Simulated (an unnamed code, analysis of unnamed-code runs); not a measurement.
# V_Br (site 2) (0) in a 60-atom cell of Li6MgBr8 (Fm-3m), part 2 of 2

Wanted: the geometry of V_Br (site 2) at charge 0 in Li6MgBr8 (Fm-3m), and the states that it brings. We take a cell of 60 host atoms with 1 Br taken out.

unnamed code; plane-wave PAW DFT, LDA; relaxation and single points of a defect supercell.

So far: Starting point; Relaxing the atoms, LDA.

**3. Levels and charges at this geometry**

Level of this step: plane-wave PAW DFT, LDA; single point of a neutral defect supercell on the structure relaxed with LDA (unnamed code).

This run also reports how far each state near the gap is spread, and the spin density at the nuclei.

The input, q0_M1.point/input.yaml:

```yaml
crystal:
  checkpoint: "../q0_M1.relax_smeared.run"
  host: checkpoint
basis:
  ecutwfc: 420
  xc_grid: 2
hamiltonian:
  xc: lda
kpoints:
  mp_grid: { grid: [1, 1, 1] }
magnetization:
  spin_polarized: true
  initial_magnetization: 1
  spin_locking: { lock_magnetization: hard }
scf:
  occupations: { method: fermi_dirac, width: 0.01 }
  max_iter: 60
output:
  forces: true
  eigenvalues: true
  charged_corrections:
    epsilon: 3.52
    static_epsilon: 11.03
    defect_position: [0.25, 0.25, 0.75]
  eigenstates: { localisation: true }
  populations: true
  efg: {}
  band_densities: [{ bands: [v1, v1] }, { bands: [c1, c1] }]
  write_density: true
  write_potential: true
  volumetric_format: npy
  elf: true
checkpoint:
  write: "../q0_M1.point.run"
  compress: false
  write_wavefunctions: false
  write_every: 100000
```

Launch:

```console
> dft run input.yaml --threads 4 --pin off --max-ram 7536MiB --backend cpu --events-out ev --progress --plain --runs-dir out
```

Numbers of over 12 decimals in the logs are rounded to 6 here.

What it wrote:

```text
[...]
crystal.checkpoint: the structure is that of <dir>, a `relax` run, at its step 4: its result, under lda at a charge of 0 e; 59 atoms read, 0 with a starting moment; no density is read with it (checkpoint.read); crystal.structure_sha256 for this input is
[...]
Crystal: 59 atoms, lattice volume = 1202.730 Å³
Basis set: ecut = 420 eV, 23583 PW (Γ), exchange–correlation on 144×144×144 points (8 copies of the dense FFT grid, shifted against one another)
Bands: 224, of which v1, the nominal top of the filled ones, is band 165 counted from 1 (164 counted from 0)
Symmetry: 1 space group operations
[...]
k-points: 1
[...]
Starting moments: Σ|m| = 1 μB on 59 of 59 sites
[...]
SCF iter   1: F=—  HF=-96052.849691 eV  |F-HF|=—  |Δ(HF+E_count)|=         —  Δρ=1.81e-2 (↑1.66e-2 ↓1.81e-2)  dr2=2.32e1  dr2_m=3.96e-2  M=1.000 μB ∫|m|=1.006 μB  β_m=0.30  ethr=3.10e-3  ⟨swp⟩=8.0  Hψ=2036  notcnv=0  defer=84
[...]
SCF iter   9: F=-96045.038285 eV  HF=-96045.038285 eV  |F-HF|=5.15e-9  |Δ(HF+E_count)|=   1.16e-8  Δρ=3.51e-7 (↑3.26e-7 ↓3.51e-7)  dr2=1.01e-8  dr2_m=1.07e-11  M=1.000 μB ∫|m|=1.023 μB  ethr=3.04e-11  ⟨swp⟩=30.0  Hψ=5308  notcnv=0
SCF 1 converged in 9 iterations: F = -96045.038285 eV  dr2 = 1.01e-8
[...]
SCF converged after 9 iterations
[...]
Magnetization: 1.0000 μB (165.0000 up, 164.0000 down)
Absolute magnetization: 1.0242 μB (∫|ρ↑−ρ↓|, with the PAW one-centre terms)
[...]
Per-site moments (μB) at R_I (Å): [(0.00235123, 1.094273), (0.023093, 1.088986), (0.00234993, 1.094103), [... 56 left out ...]
Free energy (F): -96045.038285 eV
[...]
Internal energy: -96045.038285 eV  (E = F + TS)
E sigma→0 (E₀):  -96045.038285 eV
Fermi energy:    6.465110 (↑ 6.732412, ↓ 4.678100) eV
[...]
--- Forces (eV/Å), atoms counted from 1 ---
  atom   1  Li     0.00021175     0.00063717     0.00040697
  atom   2  Li    -0.00035819     0.00091143     0.00045602
  [... 4 atoms left out ...]
  atom   7  Li    -0.00129158     0.00049549     0.00056084
  [... 1 atom left out ...]
  atom   9  Li    -0.00146662     0.00010193    -0.00025005
  [... 3 atoms left out ...]
  atom  13  Li    -0.00026583     0.00063584    -0.00004446
  [... 3 atoms left out ...]
  atom  17  Li    -0.00013695     0.00002187    -0.00076105
  [... 3 atoms left out ...]
  atom  21  Li     0.00068031    -0.00032152    -0.00034284
  [... 16 atoms left out ...]
  atom  38  Br     0.00028450    -0.00044402     0.00063873
  [... 5 atoms left out ...]
  atom  44  Br    -0.00020481     0.00027291     0.00059294
  [... 9 atoms left out ...]
  atom  54  Br     0.00033877     0.00017194     0.00002827
  [... 3 atoms left out ...]
  atom  58  Br     0.00031505    -0.00028935     0.00023623
  [... 1 atom left out ...]
  max |Σ_I F_I| component: 2.33e-6 eV/Å
--- PAW observables at the nuclei: V_zz in 10²¹ V/m², potentials from the cell's mean, atoms counted from 1 ---
  [... 2 lines on atoms farther from the defect left out ...]
  atom   2  Li V_zz =    +0.014383   η = 0.6079   by run symmetry: allowed
            electrostatic potential = -165.537726 V   contact ρ = 91.220443 e/Å³   contact ρ_s (e/Å³): all electrons +0.046729, valence +0.045611
  [... 8 lines on atoms farther from the defect left out ...]
  atom   7  Li V_zz =    +0.014337   η = 0.6131   by run symmetry: allowed
[...]
atom   9  Li V_zz =    +0.014457   η = 0.6060   by run symmetry: allowed
[...]
atom  13  Li V_zz =    +0.014432   η = 0.6095   by run symmetry: allowed
[...]
atom  17  Li V_zz =    +0.014346   η = 0.6104   by run symmetry: allowed
[...]
atom  21  Li V_zz =    +0.014371   η = 0.6093   by run symmetry: allowed
[...]
atom  38  Br V_zz =    -1.554440   η = 0.7582   by run symmetry: allowed
[...]
atom  44  Br V_zz =    -1.560912   η = 0.7663   by run symmetry: allowed
[...]
atom  54  Br V_zz =    -1.567889   η = 0.7447   by run symmetry: allowed
[...]
atom  58  Br V_zz =    -1.551895   η = 0.7741   by run symmetry: allowed
[...]
--- Band table (eV) ---
[...]
--- Löwdin populations: 59 sites ---
  site symbol       q [e]    m [muB]
     0     Li      2.4136     0.0006
     1     Li      2.4420     0.0717
  [... 4 atoms left out ...]
     6     Li      2.4415     0.0709
  [... 1 atom left out ...]
     8     Li      2.4421     0.0719
  [... 3 atoms left out ...]
    12     Li      2.4416     0.0711
  [... 3 atoms left out ...]
    16     Li      2.4416     0.0711
  [... 3 atoms left out ...]
    20     Li      2.4419     0.0715
  [... 16 atoms left out ...]
    37     Br      7.5449     0.0095
  [... 5 atoms left out ...]
    43     Br      7.5449     0.0095
  [... 9 atoms left out ...]
    53     Br      7.5450     0.0095
  [... 3 atoms left out ...]
    57     Br      7.5449     0.0095
  [... 1 atom left out ...]
  spilling = 0.008349 (of n_electrons = 329.000000)
--- Band densities, each state counted as filled ---
  window                                       electrons  max residual (eV)  cut levels
  bands: [v1, v1]                    1.000000 + 1.000000             2.1e-4           0
  bands: [c1, c1]                    1.000000 + 1.000000             3.2e-4           0
```

Run time: 23 s. Hardware: 4 threads of Arm Neoverse V2, shared host; peak memory 1.7 GiB.

States next to the filling edge at the first k-point, on the run's own zero (eigenstates.tsv). The participation number counts the atoms that a state is spread over, of 59; bands count from 0.

```
spin  band  energy (eV)  occupation  participation  largest share on  share
down   158        2.285        1.00           25.0              Br34   0.08
down   159        2.285        1.00           22.8              Br35   0.10
down   160        2.285        1.00           24.6              Br30   0.08
down   161        2.572        1.00           34.7              Br29   0.05
down   162        2.572        1.00           34.9              Br31   0.05
down   163        2.572        1.00           34.7              Br30   0.05
down   164        6.773        0.00           16.7               Li9   0.10
down   165        7.340        0.00           27.4              Mg25   0.08
down   166        8.068        0.00           49.6              Br32   0.04
down   167        8.220        0.00           57.7              Li15   0.02
down   168        8.220        0.00           54.4              Li24   0.03
  up   159        2.283        1.00           17.1              Br33   0.08
  up   160        2.283        1.00           19.7              Br34   0.08
  up   161        2.568        1.00           34.6              Br29   0.05
  up   162        2.568        1.00           34.9              Br31   0.05
  up   163        2.568        1.00           34.7              Br30   0.05
  up   164        6.157        1.00           12.2               Li9   0.12
  up   165        7.308        0.00           25.7              Mg25   0.08
  up   166        8.063        0.00           49.4              Br32   0.04
  up   167        8.204        0.00           57.7              Li15   0.03
  up   168        8.204        0.00           53.6              Li24   0.03
  up   169        8.204        0.00           55.7               Li4   0.03
```

Under LDA at the zone centre alone, the highest filled state is spin up, spread over 12 of 59 atoms, and the lowest empty one, 0.62 eV above it, is spin down, spread over 17 of 59 atoms.

Löwdin populations of the atoms near the centre, and their excess over far atoms of the same element, which can also hold differences between inequivalent host sites (the log counts sites from 0):

```
atom  distance from the centre (Å)  electrons  excess
 Li7                          2.65      2.441   0.026
Li13                          2.65      2.442   0.026
Li17                          2.65      2.442   0.026
Li21                          2.65      2.442   0.027
 Li2                          2.66      2.442   0.027
 Li9                          2.66      2.442   0.027
Br54                          3.72      7.545   0.004
Br58                          3.72      7.545   0.004
```

The atoms' spheres hold 0.23 of the 1 μB, none over 0.03 μB.

Isotropic hyperfine couplings from the contact spin densities (Fermi contact term with core polarisation, no dipolar part), the largest:

```
atom  isotope  distance from the centre (Å)  contact spin density (e/Å³)  A (MHz)
Br33     79Br                          7.51                         1.07    177.7
Br35     79Br                          7.51                         1.07    177.7
Br34     79Br                          7.51                         1.07    177.7
Br53     79Br                          3.74                        0.498     83.0
Br48     79Br                          3.73                        0.498     82.9
Br56     79Br                          3.74                        0.498     82.9
Br38     79Br                          3.73                        0.497     82.8
Br45     79Br                          3.74                        0.497     82.8
Br41     79Br                          3.74                        0.497     82.8
Br40     79Br                          3.73                        0.497     82.8
```

Spin density in the ac plane at fractional y = 0.250, through the centre, with atoms of Li and Br within 0.45 Å of it.

Ten even steps from '0' (-0.04 × 1e-2 e/Å³) to '9' (3.04 × 1e-2 e/Å³), each cell a mean:
```
000001111100000000000000000000
000013444321000000000000000000
001235666543100000000000000000
012356788764310000000000000000
013578999876431000000000000000
024678999987531110000000000001
024678999986531000000000000001
013567898865420000000000000000
001346777653210000000000000000
000124565432100000000000000000
000012233210000000000000000000
000000010000000000000000000000
000000011000000000000000000000
000000000000000000000000000000
000000000000000000000000000000
000000000000000000000000000000
000000000000000000000000000000
000000000000000000000000000000
000000000000000000000000000000
000000000000000000000000000000
000000000000000000000000000000
000000000000000000000000000000
000000000000000000000000000000
000000010000000000000000000000
```
Columns run along a (10.6 Å), rows up along c (10.6 Å). Atoms in or near the plane, at fractional coordinates: Li at (0.00, 0.25), Li at (0.50, 0.75), Li at (0.00, 0.75), Li at (0.50, 0.25), Li at (0.25, 0.00), Li at (0.75, 0.50), Li at (0.25, 0.50), Li at (0.75, 0.00), Br at (0.25, 0.25), Br at (0.75, 0.75), Br at (0.75, 0.25), Br at (0.00, 0.00), Br at (0.50, 0.50), Br at (0.00, 0.50) and more.

Electrostatic potential energy in the ac plane at fractional y = 0.250, through the centre, with atoms of Li and Br within 0.45 Å of it. With pseudopotentials it is smooth inside the atoms' cores, unlike the true potential.

Ten even steps from '0' (-70 eV) to '9' (9 eV), each cell a mean:
```
016999756899840027999756899840
568999988999985579999988999985
999999999999999999999999999999
999999999999999999999988999999
789999999999987789998423699997
468999999999975568996100389985
578999999999986579996100489986
899999999999998899999755899998
999999999999999999999999999999
889999999999998889999999999998
248999877899962248999877899963
005998655799830016998655799830
026999756899840027999756899840
579999988999986579999988999986
999999999999999999999999999999
999999988999999999999988999999
789998423699987789998423699987
468996100389975568996100389975
579996100489986579996100489986
899999755899998899999755899998
999999999999999999999999999999
899999999999998899999999999998
248999877899963258999877899973
005998655799830016998655799830
```
Columns run along a (10.6 Å; values clipped at the 3rd and 97th percentile), rows up along c (10.6 Å). Atoms in or near the plane, at fractional coordinates: Li at (0.00, 0.25), Li at (0.50, 0.75), Li at (0.00, 0.75), Li at (0.50, 0.25), Li at (0.25, 0.00), Li at (0.75, 0.50), Li at (0.25, 0.50), Li at (0.75, 0.00), Br at (0.25, 0.25), Br at (0.75, 0.75), Br at (0.75, 0.25), Br at (0.00, 0.00), Br at (0.50, 0.50), Br at (0.00, 0.50) and more.

ELF of down spins in the ac plane at fractional y = 0.250, through the centre, with atoms of Li and Br within 0.45 Å of it. It is the smooth field of the valence electrons, not physical close to the nuclei.

Ten even steps from '_' (0.01 × 1e-1) to '@' (9.91 × 1e-1), each cell a mean:
```
..++%%%%++__==@@%%..::##%%##::..++%%##==__==%%##....**%%##--
%%%%%%##==____....__::**%%%%%%%%%%%%++::____________--##%%%%
%%####++--__________..==**##%%%%##++::__::==++++--....--**##
::::--::..____________..::--::::::....--**%%%%%%##++..__..::
--..________________________::--..__--##%%##****%%%%++..__::
@@##..____________________--@@@@++__==%%%%--__..##%%##....@@
%%++______________________::##%%--__==%%%%++..--##%%**....**
____________________________________::++%%%%%%%%%%##--..____
++++++--..__________..::==++++++==::__..++######**--....--++
%%%%##**==__________::++##%%%%%%%%**--....::::::..__::++##%%
++##%%##++__..++==__::##%%%%**++##%%##--__..--::__..++%%%%**
__--%%%%++__**@@@@::::##%%**____==%%%%==__**@@@@::..##%%##..
..++%%%%==__==%%##....**%%##--..**%%##==__==%%##....**%%%%--
%%%%%%++::____________==##%%%%%%%%##++..____________--**%%%%
%%##==..__::==++++--....--**######==..__::==++++--....--**##
::......--**%%%%%%##++..__..::::......--**%%%%%%##++..__..::
--..__--##%%##****%%%%++..__::--..__--##%%##****%%%%++..__::
@@**__==%%%%--__..##%%##..::@@@@++__==%%%%--__..##%%##....@@
%%==__==%%%%++..--##%%**....##%%--__==%%%%++..--##%%**....##
______::++%%%%%%%%%%##--..__________::**%%%%%%%%%%##==..____
++==::__..++######**--....--++++==::__..++######**--....--==
%%%%**--....::::::..__::++##%%%%%%**--__..::::::..__..==##%%
**##%%##--__..--::__..++%%%%****%%%%**--__..--::__..++##%%##
__--%%%%++__**@@@@::..##%%##..__==%%%%==__**@@@@::..**%%##..
```
Columns run along a (10.6 Å), rows up along c (10.6 Å). Atoms in or near the plane, at fractional coordinates: Li at (0.00, 0.25), Li at (0.50, 0.75), Li at (0.00, 0.75), Li at (0.50, 0.25), Li at (0.25, 0.00), Li at (0.75, 0.50), Li at (0.25, 0.50), Li at (0.75, 0.00), Br at (0.25, 0.25), Br at (0.75, 0.75), Br at (0.75, 0.25), Br at (0.00, 0.00), Br at (0.50, 0.50), Br at (0.00, 0.50) and more.

From the caveats of place-levels on the LDA run of this state at the zone centre alone, each cut to its opening words:

- charge 0 (1 μB): its only k-point is the zone centre, where a defect's energies can be off by tenths of an eV or more

**4. Summary of results**

| Item | Value |
| --- | --- |
| charge | 0 |
| total moment | 1.00 μB, locked in the input |
| energy gained in the first finished relaxation of this state as set up | 0.52 eV, from the randomly displaced start |
| largest displacement from the ideal sites | 0.03 Å |
| atoms nearest to the centre | Li 2.65, Li 2.65, Li 2.65, Li 2.65, Li 2.66, Li 2.66 Å |
| highest filled state at the first k-point | spin up, spread over 12 of 59 atoms |
| lowest empty state at the first k-point | 0.62 eV above it, spin down, spread over 17 of 59 atoms |
| largest contact hyperfine coupling | 178 MHz (79Br, Br33) |

In words: At charge 0 the cell relaxes by 0.52 eV from its start (a figure that depends in part on that start) in its first finished relaxation; after the last one (LDA) atoms stand up to 0.03 Å from the ideal sites; at the first k-point the highest filled state is spread over 12 of 59 atoms and the lowest empty one lies 0.62 eV above it. place-levels (LDA) holds charge 0 at 1 μB, and puts (+1/0) at 3.73 eV above the valence top, with a gap of 4.67 eV. The energy fell by 0.516 eV from the randomly displaced start; against the sites as typed, Br58 ends farthest off, by 0.03 Å, once the mean shift is taken out. Limits: sampling at the zone centre alone can move energies of charged and open-shell states by tenths of an eV or more in cells of this size; LDA makes the gap too small and tends to spread out bound carriers.

[Logs are printed without paths, hosts, clocks, repeated set-up lines and the standing remarks that a program may print on its own settings, such as how far it seeks lower states.]

[Hosts, paths, dates, database ids (printed as entryN), source tags and the programs' standing remarks are cut or masked in the printed files.]

[A defect's name tells the site on which it was built; relaxed atoms can leave that site.]

[For some hosts the program warned that the k-mesh of the response run may be too coarse for force constants and the static dielectric constant; such warnings are not shown here.]
